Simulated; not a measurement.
# MgS (F-43m): H_i (bond centre, by S), q = +1, part 2 of 2

Wanted: the geometry of H_i (bond centre, by S) at charge +1 in MgS (F-43m), and the states that it brings. We take a cell of 54 host atoms with 1 H put in.

Plane-wave PAW DFT, r2SCAN; relaxation and single points of a defect supercell at fixed charge in a uniform background.

So far: Set-up; Geometry, r2SCAN.

## (3) Levels and charges at this geometry

Level of this step: plane-wave PAW DFT, r2SCAN; single point of a charged defect supercell on the structure relaxed with r2SCAN; PAW set soft_1.

Defect states can disperse in a cell of this size, so the energy is taken again at a 2×2×2 shifted mesh, on the relaxed structure. This run also reports how far each state near the gap is spread.

The sampling is now a 2×2×2 shifted mesh.

File qp1.point/input.yaml:

```yaml
crystal:
  checkpoint: "../qp1.relax.run"
  host: checkpoint
total_charge: 1
basis:
  ecutwfc: 500
  xc_grid: 2
hamiltonian:
  xc: r2scan
  pseudopotentials: { kind: paw, paw: { folder: soft_1 } }
kpoints:
  mp_grid: { grid: [2, 2, 2], shift: [0.5, 0.5, 0.5] }
scf:
  occupations: { method: fermi_dirac, width: 0.01 }
  max_iter: 60
output:
  forces: true
  eigenvalues: true
  charged_corrections:
    epsilon: 4.14
    static_epsilon: 6.73
    defect_position: [0.375, 0.375, 0.541667]
  eigenstates: { localisation: true }
  populations: true
  band_densities: [{ bands: [v1, v1] }, { bands: [c1, c1] }]
  write_density: true
  write_potential: true
  volumetric_format: npy
checkpoint:
  read: "../qp1.relax.run"
  write: "../qp1.point.run"
  compress: false
  write_wavefunctions: false
  write_every: 100000
```

Launch:

```
dft run input.yaml --threads 8 --pin off --max-ram 15073MiB --backend cpu --events-out ev --progress --plain --runs-dir out
```

Numbers of over 12 decimals in the logs are rounded to 6 here.

What it wrote:

```text
[...]
crystal.checkpoint: the structure is that of <dir>, a `relax` run, at its step 9: its result, under r2scan at a charge of 1 e; 55 atoms read, 0 with a starting moment; crystal.structure_sha256 for this input is
[...]
Crystal: 55 atoms, lattice volume = 1226.153 Å³
Basis set: ecut = 500 eV, 30923 PW (Γ), exchange–correlation on 180×180×180 points (8 copies of the dense FFT grid, shifted against one another)
Bands: 271, of which v1, the nominal top of the filled ones, is band 216 counted from 1 (215 counted from 0)
Symmetry: 1 space group operations
[...]
k-points: 4 of 8 (time reversal used)
[...]
SCF iter   6: F=-76578.183347 eV  HF=-76578.183347 eV  |F-HF|=2.31e-9  |Δ(HF+E_count)|=   5.95e-8  Δρ=1.31e-6  dr2=1.61e-8  dr2_τ=1.33e-9  ethr=2.31e-11  ⟨swp⟩=21.2  Hψ=9668  notcnv=0
SCF 1 converged in 6 iterations: F = -76578.183347 eV  dr2 = 1.61e-8
[...]
SCF converged after 6 iterations
Free energy (F): -76578.183347 eV
[...]
Internal energy: -76578.183347 eV  (E = F + TS)
E sigma→0 (E₀):  -76578.183347 eV
Fermi energy:    4.990489 eV
[...]
--- Forces (eV/Å), atoms counted from 1 ---
  atom   1  Mg     0.00616165     0.00552688     0.00504891
  atom   2  S     -0.00696239    -0.00719983    -0.01059589
  [... 9 atoms left out ...]
  atom  12  S      0.00484191    -0.01438519    -0.00304693
  [... 11 atoms left out ...]
  atom  24  S     -0.01644109     0.00537039    -0.00298682
  [... 2 atoms left out ...]
  atom  27  Mg     0.01431376     0.01349094     0.00996533
  atom  28  S     -0.02957708    -0.02887487    -0.02063041
  atom  29  Mg    -0.00188393    -0.00267146     0.01208647
  atom  30  S      0.00716783     0.00642618     0.00420961
  [... 2 atoms left out ...]
  atom  33  Mg     0.00596991     0.00928326     0.00154918
  [... 11 atoms left out ...]
  atom  45  Mg     0.00855893     0.00384285     0.00222960
  [... 1 atom left out ...]
  atom  47  Mg     0.01029334    -0.00124446     0.00184010
  [... 7 atoms left out ...]
  atom  55  H      0.02071324     0.02101476    -0.00731575
  max |Σ_I F_I| component: 1.62e-2 eV/Å
--- Charged-cell corrections in eV (Makov–Payne, q = +1.000 e, ε = 4.140 of the electrons, 6.730 with the ions) ---
[...]
E_corr1          = +0.469295  (monopole, q²α_M/2εL)
  F Makov-Payne    = n/a  (the rows are of the electrons' constant alone; dft place-levels tells what screens the charge)
[...]
--- Band table (eV) ---
[...]
[... further k-points left out ...]
--- Löwdin populations: 55 sites ---
  site symbol       q [e]
     0     Mg      8.5624
     1      S      7.3128
  [... 9 atoms left out ...]
    11      S      7.3057
  [... 11 atoms left out ...]
    23      S      7.3057
  [... 2 atoms left out ...]
    26     Mg      8.5577
    27      S      6.7178
    28     Mg      8.5537
    29      S      7.2898
  [... 2 atoms left out ...]
    32     Mg      8.5590
  [... 11 atoms left out ...]
    44     Mg      8.5591
  [... 1 atom left out ...]
    46     Mg      8.5610
  [... 7 atoms left out ...]
    54      H      0.9302
  spilling = 0.007102 (of n_electrons = 432.000000)
--- Band densities, each state counted as filled ---
  window                                       electrons  max residual (eV)  cut levels
  bands: [v1, v1]                               2.000000             3.2e-9           0
  bands: [c1, c1]                               2.000000             4.0e-4           0
```

Wall time 62 s (8 threads of Intel Xeon Platinum 8375C at 2.90GHz (Ice Lake), shared host); peak memory 7.4 GiB; 7.9 min of CPU time.

The column dr2 measures how far the density is from self-consistency, as an energy; F and HF (Harris–Foulkes) agree once it is small.

Under r2SCAN at a 2×2×2 shifted mesh the largest force component on this structure is 0.03 eV/Å.

States next to the filling edge at the first k-point, on the run's own zero (eigenstates.tsv). The participation number counts the atoms that a state is spread over, of 55; bands count from 0.

```tsv
spin	band	energy (eV)	occupation	participation	largest share on	share
both	210	2.601	2.00	25.8	S4	0.08
both	211	2.606	2.00	30.7	S14	0.05
both	212	2.662	2.00	31.2	S36	0.05
both	213	2.673	2.00	31.6	S4	0.06
both	214	2.821	2.00	27.8	S50	0.06
both	215	2.829	2.00	27.9	S52	0.06
both	216	7.148	0.00	27.4	H55	0.11
both	217	7.448	0.00	20.2	Mg29	0.12
both	218	7.706	0.00	45.8	Mg29	0.05
both	219	7.793	0.00	51.1	Mg3	0.03
both	220	7.885	0.00	39.0	S28	0.08
```

Under r2SCAN at the first k-point of a 2×2×2 shifted mesh, the highest filled state is spread over 28 of 55 atoms, and the lowest empty one, 4.32 eV above it, is spread over 27 of 55 atoms.

Löwdin populations of the atoms near the centre, and their excess over far atoms of the same element, which can also hold differences between inequivalent host sites (the log counts sites from 0):

```tsv
atom	distance from the centre (Å)	electrons	excess
H55	0.80	0.930	-
S28	1.48	6.718	-0.597
Mg29	1.82	8.554	-0.010
S30	3.06	7.290	-0.025
Mg27	3.16	8.558	-0.006
S24	3.16	7.306	-0.009
S12	3.16	7.306	-0.009
Mg45	3.29	8.559	-0.004
```

Smooth density of the highest filled band in the ac plane at fractional y = 0.375, through the centre, with atoms of Mg and S and H within 0.45 Å of it.

Ten steps, logarithmic in the rise over the least value, from '0' (0.00 × 1e-2 Å⁻³) to '9' (2.36 × 1e-2 Å⁻³), each cell a mean:
```
0001344432010001233211210013343201
2110012210011100001112343210111001
4442000000233321000124566542000023
6665310001345553200024689874210024
5777531001245666421013579997521013
3566643100123467653101357888642101
0135654310000136765310012478764200
0013454321000024554311100256664312
0001223221000001233211100123443212
3321001100000000011112332100111113
6654200000000000000013566531000124
7887521000011211000013578864200135
6899752100012332100002478987421024
3577764210012344431000246787642001
0024665420001223443100001357653200
0013455431000011233200000135554211
1001233320000000011100110012332101
3321001100122110000001221100110012
5654200001344431100013455421000124
7887531001356654310013567653100135
6899864201346777642102468876320024
4689986420134578875210246787642002
0146887531001147876420012467764200
0014677642110014565421200246654311
```
Columns run along a (12.0 Å), rows up along c (12.0 Å). Atoms in or near the plane, at fractional coordinates: Mg at (0.00, 0.00), S at (0.08, 0.08), Mg at (0.00, 0.33), S at (0.08, 0.42), Mg at (0.99, 0.67), S at (0.07, 0.75), Mg at (0.33, 0.00), S at (0.42, 0.09), S at (0.41, 0.75), Mg at (0.67, 0.00), S at (0.75, 0.08), S at (0.75, 0.42), Mg at (0.67, 0.67), S at (0.75, 0.75) and more.

Smooth density of the lowest empty band in the ac plane at fractional y = 0.375, through the centre, with atoms of Mg and S and H within 0.45 Å of it.

Ten even steps from '0' (0.000 Å⁻³) to '9' (0.051 Å⁻³), each cell a mean:
```
0000000000000010000000000000000000
0000000000000111000000000000000000
0000011100000111100000000000000000
0000001111000011100000000000000000
0000000011111111100000000000000000
0000000000001211000000000000000000
0000000000000011100000000000000000
0000000001122100000000000000000000
0000000012345531000000000000000000
0000000001246874210000000000000000
0000000000012587421000000000000000
0000000000000013211000000000000000
0000000000002553100000000000000000
0000000000001499620000000000000000
0000000000000012320000000000000000
0000000000001111100000000000000000
0000000000001122211000000000000000
0000000000000112221100000000000000
0000000000000001111100000000000000
0000000000000000000000000000000000
0000000000001110000000000000000000
0000000000000110000000000000000000
0000000000000000000000000000000000
0000000000000000000000000000000000
```
Columns run along a (12.0 Å), rows up along c (12.0 Å). Atoms in or near the plane, at fractional coordinates: Mg at (0.00, 0.00), S at (0.08, 0.08), Mg at (0.00, 0.33), S at (0.08, 0.42), Mg at (0.99, 0.67), S at (0.07, 0.75), Mg at (0.33, 0.00), S at (0.42, 0.09), S at (0.41, 0.75), Mg at (0.67, 0.00), S at (0.75, 0.08), S at (0.75, 0.42), Mg at (0.67, 0.67), S at (0.75, 0.75) and more.

Valence density in the ac plane at fractional y = 0.375, through the centre, with atoms of Mg and S and H within 0.45 Å of it. It is the smooth field of the valence electrons, not physical close to the nuclei.

Values in e/Å³, 13 rows by 16 columns, each cell a mean:
```
1.6 0.1 0.1 0.1 0.4 2.5 0.2 0.1 0.1 0.1 2.3 0.5 0.1 0.1 0.1 1.6
0.4 0.3 0.1 0.0 0.1 0.3 0.3 0.1 0.0 0.0 0.2 0.4 0.2 0.0 0.0 0.1
0.8 1.0 0.5 0.1 0.1 0.5 1.0 0.7 0.2 0.1 0.3 1.0 0.9 0.3 0.1 0.2
0.5 0.9 0.9 0.3 0.5 0.3 0.8 1.0 0.5 0.2 0.4 0.6 1.0 0.7 0.2 0.5
1.3 0.2 0.2 0.1 0.1 0.1 0.2 0.3 0.2 0.3 3.3 0.6 0.2 0.2 0.2 2.7
0.3 0.2 0.1 0.0 0.0 0.1 0.2 0.1 0.0 0.1 0.2 0.3 0.1 0.0 0.0 0.1
0.7 0.8 0.3 0.1 0.0 0.2 0.6 0.5 0.1 0.0 0.2 0.8 0.7 0.2 0.0 0.1
0.5 1.0 0.9 0.3 0.1 0.2 0.8 1.0 0.5 0.1 0.2 0.8 1.0 0.7 0.2 0.1
1.7 0.4 0.5 0.3 1.2 1.5 0.3 0.6 0.5 0.2 1.9 0.9 0.5 0.4 0.2 2.9
0.8 0.1 0.1 0.1 0.1 0.5 0.1 0.1 0.1 0.1 0.7 0.9 0.1 0.1 0.1 0.4
0.5 0.5 0.2 0.0 0.1 0.4 0.7 0.3 0.1 0.0 0.2 0.6 0.4 0.1 0.0 0.1
0.7 1.0 0.8 0.2 0.1 0.4 1.0 1.0 0.4 0.1 0.2 0.9 1.0 0.5 0.1 0.1
0.7 0.7 0.8 0.3 1.1 1.9 0.5 0.7 0.4 0.4 1.7 0.4 0.8 0.7 0.3 2.2
```
Columns run along a (12.0 Å), rows up along c (12.0 Å). Atoms in or near the plane, at fractional coordinates: Mg at (0.00, 0.00), S at (0.08, 0.08), Mg at (0.00, 0.33), S at (0.08, 0.42), Mg at (0.99, 0.67), S at (0.07, 0.75), Mg at (0.33, 0.00), S at (0.42, 0.09), S at (0.41, 0.75), Mg at (0.67, 0.00), S at (0.75, 0.08), S at (0.75, 0.42), Mg at (0.67, 0.67), S at (0.75, 0.75) and more.

From the caveats of place-levels on the r2SCAN run of this state at a 2×2×2 shifted mesh, each cut to its opening words:

- charge +1: it parts from the run at its places by a charge that spreads by about 3.8 Å along one vector (1.7 Å or more is wide), by its potential at epsilon 4.14, taken [...]

## (4) What came out

* charge: +1
* total moment: none, the run has no spin polarisation
* energy gained in the first finished relaxation of this state as set up: 4.85 eV, from the start as set up
* largest displacement from the places given at the start: 0.80 Å
* neighbours of H55: S 1.35, Mg 2.26, S 2.77, Mg 2.90, Mg 2.90, S 3.51, S 3.52 Å
* highest filled state at the first k-point: spread over 28 of 55 atoms
* lowest empty state at the first k-point: 4.32 eV above it, spread over 27 of 55 atoms

What this shows: At charge +1 the cell relaxes by 4.85 eV from its start (a figure that depends in part on that start) in its first finished relaxation; after the last one (r2SCAN) atoms stand up to 0.80 Å from the places given at the start; at the first k-point the highest filled state is spread over 28 of 55 atoms and the lowest empty one lies 4.32 eV above it. place-levels (r2SCAN) holds charge +1 at 0 μB, and puts (+1/0) at 2.56 eV (no change of the lowest state) above the valence top, with a gap of 4.14 eV. The energy fell by 4.847 eV from the randomly displaced start; against the sites as typed, H55 ends farthest off, by 0.80 Å, once the mean shift is taken out. H55 ends 0.80 Å from where it was put, so the defect's name tells the start alone. Against a neutral run at the same places, place-levels reads the difference in charge as wide (3.81 Å where it is widest against the cell, wide from 1.70 Å); the carrier so read can be that of either run. Keep in mind: r2SCAN makes the gap too small and tends to spread out bound carriers.

[Logs are printed without paths, hosts, clocks, repeated set-up lines and the standing remarks that a program may print on its own settings, such as how far it seeks lower states.]

[Hosts, paths, dates, database ids (printed as entryN), source tags and the programs' standing remarks are cut or masked in the printed files.]

[A defect's name tells the site on which it was built; relaxed atoms can leave that site.]

[For some hosts the program warned that the k-mesh of the response run may be too coarse for force constants and the static dielectric constant; such warnings are not shown here.]
